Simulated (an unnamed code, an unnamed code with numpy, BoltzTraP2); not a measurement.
# SnBr2: band edges, effective masses and transport, part 3 of 4

Wanted: the gap, valleys, effective masses and constant-relaxation-time transport of SnBr2.

unnamed code; DFT PBEsol, scalar-relativistic, plane waves, PAW.

So far, gap on the ground-state mesh (eV): step 2 (a first look on a coarse mesh) 1.83; step 3 (relaxing the structure) 1.79; step 4 (tight relaxation) 1.79. The relaxed cell has a = 4.285, c = 6.534 Å (conventional setting).

## Step 8: Curvature at the band edges

The curvature is taken from levels at small steps around each extremum, in 13 directions and at two step lengths.

input.yaml

```yaml
crystal:
  lattice:
    - [4.2847755372, 0.0, 0.0]
    - [-2.1423877686, 3.7107244647, 0.0]
    - [0.0, 0.0, 6.5335431391]
  atoms:
    - { symbol: Sn, position: [0.0, 0.0, 0.5] }
    - { symbol: Br, position: [0.6666666667, 0.3333333333, 0.2457250818] }
    - { symbol: Br, position: [0.3333333333, 0.6666666667, 0.7542749182] }
kpoints:
  mp_grid: { grid: [9, 9, 4] }
hamiltonian:
  xc: pbesol
scf:
  occupations: { method: gaussian, width: 0.01 }
  n_extra_bands: 9
output:
  eigenvalues: true
  eigenstates:
    kpoints:
      - [0.0, 0.0, -0.5]
      - [0.005455546, -0.002727773, -0.5]
      - [0.0, 0.004724641, -0.5]
      - [0.0, 0.0, -0.491681235]
      - [0.003857653, 0.001411999, -0.5]
      - [0.003857653, -0.005269652, -0.5]
      - [0.003857653, -0.001928827, -0.494117745]
      - [0.003857653, -0.001928827, -0.505882255]
      [... 151 more points cut here ...]
checkpoint:
  read: start.run
  write: ck
  compress: false
  write_wavefunctions: false
  write_every: 100000
```

The run is started by

```sh
$ dft run input.yaml --threads 2 --pin off --max-ram 5120MiB --backend cpu --events-out ev --progress --plain --runs-dir out
```

Numbers of over 12 decimals in the logs are rounded to 6 here.

The log of the run:

```text
[...]
Crystal: 3 atoms, lattice volume = 103.881 Å³
Basis set: ecut = 420 eV, 1995 PW (Γ)
Bands: 23, of which v1, the nominal top of the filled ones, is band 14 counted from 1 (13 counted from 0)
Symmetry: 12 space group operations
[...]
k-points: 43 of 324
[...]
SCF iter   3: F=-11424.920017 eV  HF=-11424.920017 eV  |F-HF|=6.58e-10  |Δ(HF+E_count)|=   1.07e-9  Δρ=1.47e-6  dr2=1.42e-9  ethr=1.41e-11  ⟨swp⟩=1.0  Hψ=2365  notcnv=0
SCF 1 converged in 3 iterations: F = -11424.920017 eV  dr2 = 1.42e-9
[...]
SCF converged after 3 iterations
Free energy (F): -11424.920017 eV
[...]
Internal energy: -11424.920017 eV  (E = F + TS)
E sigma→0 (E₀):  -11424.920017 eV
Fermi energy:    4.326594 eV
[...]
--- Band table (eV; the first three rows and the last of 43) ---
  k-point 0: bands = [... 10 lower, 1.6091, 1.6091, 1.9677, 2.2616, 5.4753, 6.9632, 6.9632, 10.1813, ... 5 higher]
  k-point 1: bands = [... 10 lower, 1.5107, 1.6779, 1.6779, 2.8756, 5.3568, 6.8984, 6.8984, 10.4611, ... 5 higher]
  k-point 2: bands = [... 10 lower, 1.4825, 1.7164, 1.7164, 3.2232, 5.2193, 6.8360, 6.8360, 10.7802, ... 5 higher]
  k-point 42: bands = [... 10 lower, 0.1587, 1.8059, 1.8059, 3.4338, 6.8965, 6.8965, 7.7645, 11.1271, ... 5 higher]
```

Run time: 8.2 s. Hardware: 2 threads of Arm Neoverse V2, shared host; peak memory 0.42 GiB.

Numbers from this step:

- gap: 1.786 eV
- least direct gap at the extrema: 1.996 eV

Principal masses from central differences at 0.008 and 0.03 1/Å; none where several bands meet, where no mass tensor could be fitted or where the gap at the point is too small for a parabola. Band extrema:

| band | point | k1 | k2 | k3 | valleys in the zone | degeneracy | E - E_VBM (eV) | direct gap there (eV) | m1 (m_e) | m2 (m_e) | m3 (m_e) | DOS mass of one valley (m_e) | conductivity mass (m_e) | non-parabolicity (1/eV) |
| --- | --- | --- | --- | --- | --- | --- | --- | --- | --- | --- | --- | --- | --- | --- |
| conduction | A | 0 | 0 | -0.5 | 1 | 1 | 1.786 | 1.996 | 0.289 | 0.289 | 1.19 | 0.464 | 0.387 | - |
| valence | H | 0.3333 | 0.3333 | -0.5 | 2 | 1 | 0 | 3.463 | 0.874 | 0.874 | 0.946 | 0.897 | 0.896 | - |
| valence | (0,0.25,-0.2) | 0.0019 | 0.2468 | -0.1958 | 6 | 1 | -0.1381 | 2.613 | 0.533 | 1.37 | 5.8 | 1.62 | 1.08 | - |

Cartesian directions of the cell. Directional masses, by row:

| band | point | branch from the edge | offset from the edge (eV) | m along 100 (m_e) | m along 010 (m_e) | m along 001 (m_e) | m along 110 (m_e) | m along 101 (m_e) | m along 011 (m_e) | m along 111 (m_e) |
| --- | --- | --- | --- | --- | --- | --- | --- | --- | --- | --- |
| conduction | A | 1 | 0 | 0.289 | 0.289 | 1.19 | 0.289 | 0.465 | 0.466 | 0.387 |
| valence | H | 1 | 0 | 0.873 | 0.873 | 0.943 | 0.873 | 0.909 | 0.911 | 0.896 |
| valence | (0,0.25,-0.2) | 1 | 0 | 5.56 | 0.587 | 1.1 | 1.08 | 1.86 | 1.13 | 1.56 |

The refined gap is 1.786 eV, within a few meV of the value on the ground-state mesh.

## Step 9: Transport from the interpolated bands

Boltzmann transport with one relaxation time: doping only moves the chemical potential, and τ drops out of the Seebeck and Hall coefficients.

This step: DFT PBEsol, scalar-relativistic, plane waves, PAW (unnamed code with numpy post-processing).

This step gave:

| Property | Result |
| --- | --- |
| hole density-of-states mass at 300 K | 1.61 m_e, all valleys |
| electron density-of-states mass at 300 K | 0.49 m_e, all valleys; rough where light |
| gap used | 1.786 eV |

Rigid bands, constant relaxation time; rows that the mesh does not resolve are left out; y agrees with x. Transport, by row, the first 40 of 48 rows:

| T (K) | doping (cm^-3, + holes) | mu - E_VBM (eV) | S x (uV/K) | S z (uV/K) | sigma/tau x (1/(Ω m s)) | sigma/tau z (1/(Ω m s)) | kappa_e/tau x (W/(m K s)) | kappa_e/tau z (W/(m K s)) | S² sigma/tau x (W/(m K² s)) | S² sigma/tau z (W/(m K² s)) | R_H, B along z (cm³/C) | Lorenz number (1e-8 V²/K²) | conductivity mass (m_e) | minority/majority carriers | mean S with tau ~ 1/DOS (uV/K) |
| --- | --- | --- | --- | --- | --- | --- | --- | --- | --- | --- | --- | --- | --- | --- | --- |
| 300 | -1.00e21 | 2.305 | -14.2 | -12.9 | 5.67e19 | 2.62e18 | 4.07e14 | 2.11e13 | 1.15e10 | 4.39e8 | -0.00568 | 2.4 | 0.729 | 9.60e-41 | -1.8 |
| 300 | -3.00e20 | 2.05 | -46.3 | -8.3 | 2.22e19 | 2.32e18 | 1.56e14 | 1.53e13 | 4.75e10 | 1.59e8 | -0.0204 | 2.33 | 0.543 | 6.20e-36 | -19.6 |
| 300 | -1.00e20 | 1.928 | -76.5 | -55.4 | 8.23e18 | 1.40e18 | 5.72e13 | 8.56e12 | 4.82e10 | 4.31e9 | -0.062 | 2.29 | 0.473 | 2.10e-33 | -34.8 |
| 300 | -3.00e19 | 1.846 | -136.8 | -122.5 | 2.63e18 | 5.27e17 | 1.67e13 | 2.96e12 | 4.92e10 | 7.91e9 | -0.208 | 2.09 | 0.438 | 1.70e-31 | -89.4 |
| 300 | -1.00e19 | 1.799 | -214 | -201.5 | 8.97e17 | 1.89e17 | 5.36e12 | 9.97e11 | 4.11e10 | 7.66e9 | -0.626 | 1.97 | 0.426 | 3.00e-30 | -161.8 |
| 300 | -3.00e18 | 1.761 | -310.9 | -298.8 | 2.71e17 | 5.82e16 | 1.57e12 | 2.98e11 | 2.62e10 | 5.19e9 | -2.09 | 1.91 | 0.422 | 4.40e-29 | -255.3 |
| 300 | -1.00e18 | 1.731 | -403.5 | -391.5 | 9.06e16 | 1.96e16 | 5.20e11 | 9.91e10 | 1.48e10 | 3.00e9 | -6.27 | 1.89 | 0.421 | 4.30e-28 | -346.7 |
| 300 | -1.00e17 | 1.67 | -601 | -589 | 9.07e15 | 1.96e15 | 5.18e10 | 9.90e9 | 3.28e9 | 6.81e8 | -62.8 | 1.88 | 0.421 | 4.40e-26 | -543.5 |
| 300 | 1.00e17 | 0.1613 | 770.5 | 760.4 | 2.83e15 | 2.43e15 | 2.14e10 | 1.66e10 | 1.68e9 | 1.40e9 | 49.8 | 2.45 | 1.05 | 4.50e-26 | 689.7 |
| 300 | 1.00e18 | 0.1016 | 572.3 | 562.2 | 2.83e16 | 2.42e16 | 2.14e11 | 1.66e11 | 9.27e9 | 7.66e9 | 4.97 | 2.45 | 1.05 | 4.40e-28 | 491.5 |
| 300 | 3.00e18 | 0.0729 | 478.2 | 468.1 | 8.48e16 | 7.26e16 | 6.44e11 | 4.98e11 | 1.94e10 | 1.59e10 | 1.65 | 2.46 | 1.05 | 4.90e-29 | 397.3 |
| 300 | 1.00e19 | 0.0407 | 376.5 | 366.3 | 2.82e17 | 2.41e17 | 2.16e12 | 1.67e12 | 3.99e10 | 3.23e10 | 0.493 | 2.48 | 1.05 | 4.20e-30 | 295.2 |
| 300 | 3.00e19 | 0.0093 | 287.5 | 276.9 | 8.38e17 | 7.11e17 | 6.57e12 | 5.06e12 | 6.92e10 | 5.45e10 | 0.161 | 2.54 | 1.06 | 4.20e-31 | 205 |
| 300 | 1.00e20 | -0.0313 | 202.6 | 191.1 | 2.71e18 | 2.25e18 | 2.27e13 | 1.73e13 | 1.11e11 | 8.23e10 | 0.0448 | 2.72 | 1.1 | 2.60e-32 | 114.3 |
| 300 | 3.00e20 | -0.0792 | 153.7 | 140.6 | 7.60e18 | 6.03e18 | 6.85e13 | 5.09e13 | 1.79e11 | 1.19e11 | 0.0121 | 2.95 | 1.2 | 1.40e-33 | 44.3 |
| 300 | 1.00e21 | -0.1401 | 130.6 | 118.4 | 2.24e19 | 1.64e19 | 1.72e14 | 1.22e14 | 3.83e11 | 2.30e11 | 0.00205 | 2.54 | 1.38 | 3.90e-35 | -6.6 |
| 600 | -1.00e21 | 2.298 | -31.8 | -59 | 5.54e19 | 2.95e18 | 7.78e14 | 7.20e13 | 5.60e10 | 1.03e10 | -0.0056 | 2.39 | 0.743 | 1.30e-20 | -2.8 |
| 600 | -3.00e20 | 2.039 | -83.6 | -31.2 | 2.16e19 | 2.11e18 | 2.73e14 | 2.44e13 | 1.51e11 | 2.05e9 | -0.0204 | 2.1 | 0.56 | 6.40e-18 | -42.2 |
| 600 | -1.00e20 | 1.907 | -141 | -98.5 | 7.90e18 | 1.17e18 | 9.96e13 | 1.08e13 | 1.57e11 | 1.14e10 | -0.0621 | 2.06 | 0.498 | 2.50e-16 | -80 |
| 600 | -3.00e19 | 1.809 | -223 | -188.3 | 2.48e18 | 4.29e17 | 3.01e13 | 3.63e12 | 1.24e11 | 1.52e10 | -0.208 | 1.97 | 0.47 | 5.50e-15 | -157.7 |
| 600 | -1.00e19 | 1.741 | -310.1 | -277.9 | 8.41e17 | 1.52e17 | 1.00e13 | 1.25e12 | 8.09e10 | 1.17e10 | -0.625 | 1.93 | 0.461 | 6.20e-14 | -243.3 |
| 600 | -3.00e18 | 1.674 | -411.1 | -379.7 | 2.54e17 | 4.65e16 | 2.99e12 | 3.78e11 | 4.29e10 | 6.70e9 | -2.08 | 1.91 | 0.458 | 7.40e-13 | -343.6 |
| 600 | -1.00e18 | 1.616 | -504.9 | -473.8 | 8.47e16 | 1.56e16 | 9.96e11 | 1.26e11 | 2.16e10 | 3.50e9 | -6.26 | 1.91 | 0.457 | 6.80e-12 | -437.2 |
| 600 | -1.00e17 | 1.496 | -703 | -672 | 8.48e15 | 1.56e15 | 9.95e10 | 1.26e10 | 4.19e9 | 7.06e8 | -62.6 | 1.9 | 0.456 | 6.90e-10 | -635.2 |
| 600 | 1.00e17 | 0.4059 | 946.3 | 925.5 | 2.21e15 | 1.66e15 | 2.96e10 | 2.02e10 | 1.98e9 | 1.42e9 | 29.1 | 2.18 | 1.39 | 6.90e-10 | 808 |
| 600 | 1.00e18 | 0.2868 | 748 | 727.2 | 2.21e16 | 1.66e16 | 2.96e11 | 2.02e11 | 1.23e10 | 8.76e9 | 2.91 | 2.18 | 1.39 | 6.90e-12 | 609.7 |
| 600 | 3.00e18 | 0.2299 | 653.5 | 632.7 | 6.62e16 | 4.96e16 | 8.87e11 | 6.06e11 | 2.83e10 | 1.99e10 | 0.969 | 2.18 | 1.39 | 7.70e-13 | 515.1 |
| 600 | 1.00e19 | 0.1674 | 550.3 | 529.6 | 2.20e17 | 1.65e17 | 2.95e12 | 2.01e12 | 6.67e10 | 4.63e10 | 0.289 | 2.18 | 1.4 | 6.90e-14 | 411.9 |
| 600 | 3.00e19 | 0.1098 | 457.3 | 436.6 | 6.58e17 | 4.92e17 | 8.74e12 | 5.97e12 | 1.38e11 | 9.38e10 | 0.0944 | 2.16 | 1.4 | 7.50e-15 | 318.6 |
| 600 | 1.00e20 | 0.045 | 359 | 338.5 | 2.16e18 | 1.60e18 | 2.81e13 | 1.91e13 | 2.79e11 | 1.84e11 | 0.0265 | 2.12 | 1.43 | 6.40e-16 | 219.5 |
| 600 | 3.00e20 | -0.018 | 276.7 | 257 | 6.27e18 | 4.55e18 | 7.64e13 | 5.15e13 | 4.80e11 | 3.00e11 | 0.00735 | 1.99 | 1.48 | 6.30e-17 | 136.8 |
| 600 | 1.00e21 | -0.0953 | 197.1 | 179.6 | 1.93e19 | 1.34e19 | 1.98e14 | 1.29e14 | 7.51e11 | 4.31e11 | 0.00117 | 1.69 | 1.63 | 4.30e-18 | 67.5 |
| 900 | -1.00e21 | 2.281 | -53.7 | -119.8 | 5.35e19 | 3.64e18 | 1.12e15 | 1.51e14 | 1.54e11 | 5.23e10 | -0.00547 | 2.39 | 0.764 | 1.20e-13 | -7.6 |
| 900 | -3.00e20 | 2.02 | -114.6 | -67.4 | 2.06e19 | 1.91e18 | 3.62e14 | 3.97e13 | 2.71e11 | 8.67e9 | -0.0204 | 1.97 | 0.587 | 1.20e-11 | -64.4 |
| 900 | -1.00e20 | 1.872 | -186.9 | -136.3 | 7.48e18 | 9.56e17 | 1.28e14 | 1.34e13 | 2.61e11 | 1.78e10 | -0.0621 | 1.88 | 0.531 | 2.40e-10 | -121.3 |
| 900 | -3.00e19 | 1.752 | -278.8 | -231.3 | 2.33e18 | 3.38e17 | 3.94e13 | 4.12e12 | 1.81e11 | 1.81e10 | -0.208 | 1.84 | 0.507 | 3.70e-9 | -208.4 |
| 900 | -1.00e19 | 1.658 | -369.5 | -323.3 | 7.86e17 | 1.18e17 | 1.32e13 | 1.39e12 | 1.07e11 | 1.24e10 | -0.625 | 1.83 | 0.5 | 3.70e-8 | -297.8 |
| 900 | -3.00e18 | 1.562 | -471.8 | -426.1 | 2.37e17 | 3.62e16 | 3.97e12 | 4.18e11 | 5.27e10 | 6.57e9 | -2.08 | 1.82 | 0.498 | 4.30e-7 | -399.6 |
| 900 | -1.00e18 | 1.476 | -566 | -520.5 | 7.90e16 | 1.21e16 | 1.32e12 | 1.40e11 | 2.53e10 | 3.28e9 | -6.26 | 1.82 | 0.497 | 3.90e-6 | -493.7 |
| 900 | -1.00e17 | 1.297 | -764 | -717.8 | 7.91e15 | 1.22e15 | 1.36e11 | 1.64e10 | 4.62e9 | 6.26e8 | -62.5 | 1.88 | 0.497 | 3.90e-4 | -691.8 |

Mean of the diagonal. Table of Seebeck coefficient by p-type doping:

| p-type doping (cm^-3) | 300 K (μV/K) | 600 K (μV/K) | 900 K (μV/K) |
| --- | --- | --- | --- |
| 1.0e17 | 767 | 939 | 1002 |
| 1.0e18 | 569 | 741 | 807 |
| 3.0e18 | 475 | 647 | 712 |
| 1.0e19 | 373 | 543 | 609 |
| 3.0e19 | 284 | 450 | 514 |
| 1.0e20 | 199 | 352 | 412 |
| 3.0e20 | 149 | 270 | 320 |
| 1.0e21 | 126 | 191 | 224 |

Table of density of states by energy, zero at the valence-band maximum; read off at these points:

energy (eV), density of states (states/eV/cell) and a bar:
```
    -1.50       1.36 ######
    -1.40       0.00 
    -1.30       0.00 
    -1.20       0.00 
    -1.10       0.01 
    -1.00       0.03 
    -0.90       0.04 
    -0.80       0.06 
    -0.70       0.66 ###
    -0.60       1.38 ######
    -0.50       2.23 ##########
    -0.40       4.12 ##################
    -0.30       5.29 #######################
    -0.22       6.93 ##############################
    -0.20       6.11 ##########################
    -0.10       0.56 ##
     0.00       0.04 
     0.10       0.00 
     0.20       0.00 
     0.30       0.00 
     0.40       0.00 
     0.50       0.00 
     0.60       0.00 
     0.70       0.00 
     0.80       0.00 
     0.90       0.00 
     1.00       0.00 
     1.10       0.00 
     1.20       0.00 
     1.30       0.00 
     1.40       0.00 
     1.50       0.00 
     1.60       0.00 
     1.70       0.00 
     1.80       0.03 
     1.90       0.11 
     2.00       0.16 #
     2.10       0.26 #
     2.20       0.28 #
     2.30       0.29 #
     2.40       0.37 ##
     2.50       0.78 ###
     2.60       1.06 #####
     2.70       1.61 #######
     2.80       1.82 ########
     2.90       2.35 ##########
     3.00       2.46 ###########
     3.02       2.66 ############
     3.10       2.08 #########
     3.20       2.25 ##########
```

Settings: bands on 18×18×10 points, 1869 star functions (5 a point), sums on 96×96×55; no shift of the gap.

The thermal density-of-states mass of electrons, 0.49 mₑ, agrees with 0.46 mₑ from the curvature and the valley count.

[end of part 3 of 4]

[Launcher and loader lines and one remark on files are left out of these logs.]

[Logs are printed without paths, hosts, clocks, repeated set-up lines and the standing remarks that a program may print on its own settings, such as how far it seeks lower states.]

[Hosts, paths, dates, database ids (printed as entryN), source tags and the programs' standing remarks are cut or masked in the printed files.]
